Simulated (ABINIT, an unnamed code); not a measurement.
BaLiF3 (Pm-3m), treated twice.

The structure is cubic, space group Pm-3m (No. 221). The conventional cell has a = 3.989 Å, b = 3.989 Å, c = 3.989 Å, α = 90.00°, β = 90.00°, γ = 90.00°. Ba has 12 F at 2.82 Å nearest. Nearest to Li lie 6 F at 1.99 Å. Nearest to F lie 2 Li at 1.99 Å and 4 Ba at 2.82 Å. Farther neighbours and most contacts between anions are not listed.

```xyz
5
Lattice="3.9886 0.0000 0.0000 0.0000 3.9886 0.0000 0.0000 0.0000 3.9886" Properties=species:S:1:pos:R:3 pbc="T T T"
Ba    0.0000    0.0000    0.0000
Li    1.9943    1.9943    1.9943
F     0.0000    1.9943    1.9943
F     1.9943    1.9943    0.0000
F     1.9943    0.0000    1.9943
```

The cell and positions are those that the Materials Project relaxed with its own functionals (PBE, PBE+U or r2SCAN), kept fixed. Spin-orbit coupling is left out unless a run names it.

The first (ABINIT, G0W0 on LDA, norm-conserving files, 2×2×2 mesh, 59 bands, screening to 114.3 eV, Godby-Needs plasmon pole) moved the gap on the mesh from 6.55 eV to 10.00 eV.

Q: What gap does the second give (ABINIT, G0W0 on LDA, norm-conserving files, 2×2×2 mesh, 59 bands, screening to 114.3 eV, contour deformation)?

9.96 eV, that is −0.04 eV from the first. These two treatments agree here; that need not hold for other pole counts or grids.

In the G0W0 run levels were corrected at 1 k point alone, so a gap called «on the mesh» is the least over those, and an edge elsewhere would be missed.

The 2×2×2 mesh is coarse for this cell, which bears on the long-range parts of exchange and screening.

Wall times in the study that this comes from, which may hold more runs than are used here (ABINIT, LDA, BaLiF3, 5 atoms, cutoff 36 Ha), all on 1 thread of Arm Neoverse V1, shared host:

| run | k-mesh | bands | screening cutoff | frequencies | wall time |
| --- | --- | --- | --- | --- | --- |
| SCF | 6×6×6 | – | – | – | 66 s |
| states at fixed density | 2×2×2 | 132 | – | – | 2 min |
| screening | 2×2×2 | 59 | 4.2 Ha | plasmon pole | 23 s |
| G0W0 self-energy | 2×2×2 | 59 | 4.2 Ha | plasmon pole | 6.6 s |
| screening | 2×2×2 | 59 | 4.2 Ha | – | 22 s |
| G0W0 self-energy | 2×2×2 | 59 | 4.2 Ha | contour deformation | 7.1 s |

Each time is that of one step. Some steps read the files of earlier runs, which need not all be listed here.

[Paths, hosts, dates, memory and timing lines, banners, echoed tables and standing remarks are left out of the program output.]

[Logs are printed without paths, hosts, clocks, repeated set-up lines and the standing remarks that a program may print on its own settings, such as how far it seeks lower states.]

[Runs of the session that timed out or met a known fault of the program may be left out.]

[Hosts, paths, dates, database ids (printed as entryN), source tags and the programs' standing remarks are cut or masked in the printed files.]

[G0W0 gaps are taken among the corrected bands and points alone; a level outside them can change the order at an edge.]

[Where the unnamed code stands beside ABINIT at settings called matched, ABINIT's density can come from a denser mesh and the files from another edition; pairs whose starting gaps differed by over 0.03 eV were left out, so agreement reads better than it is.]
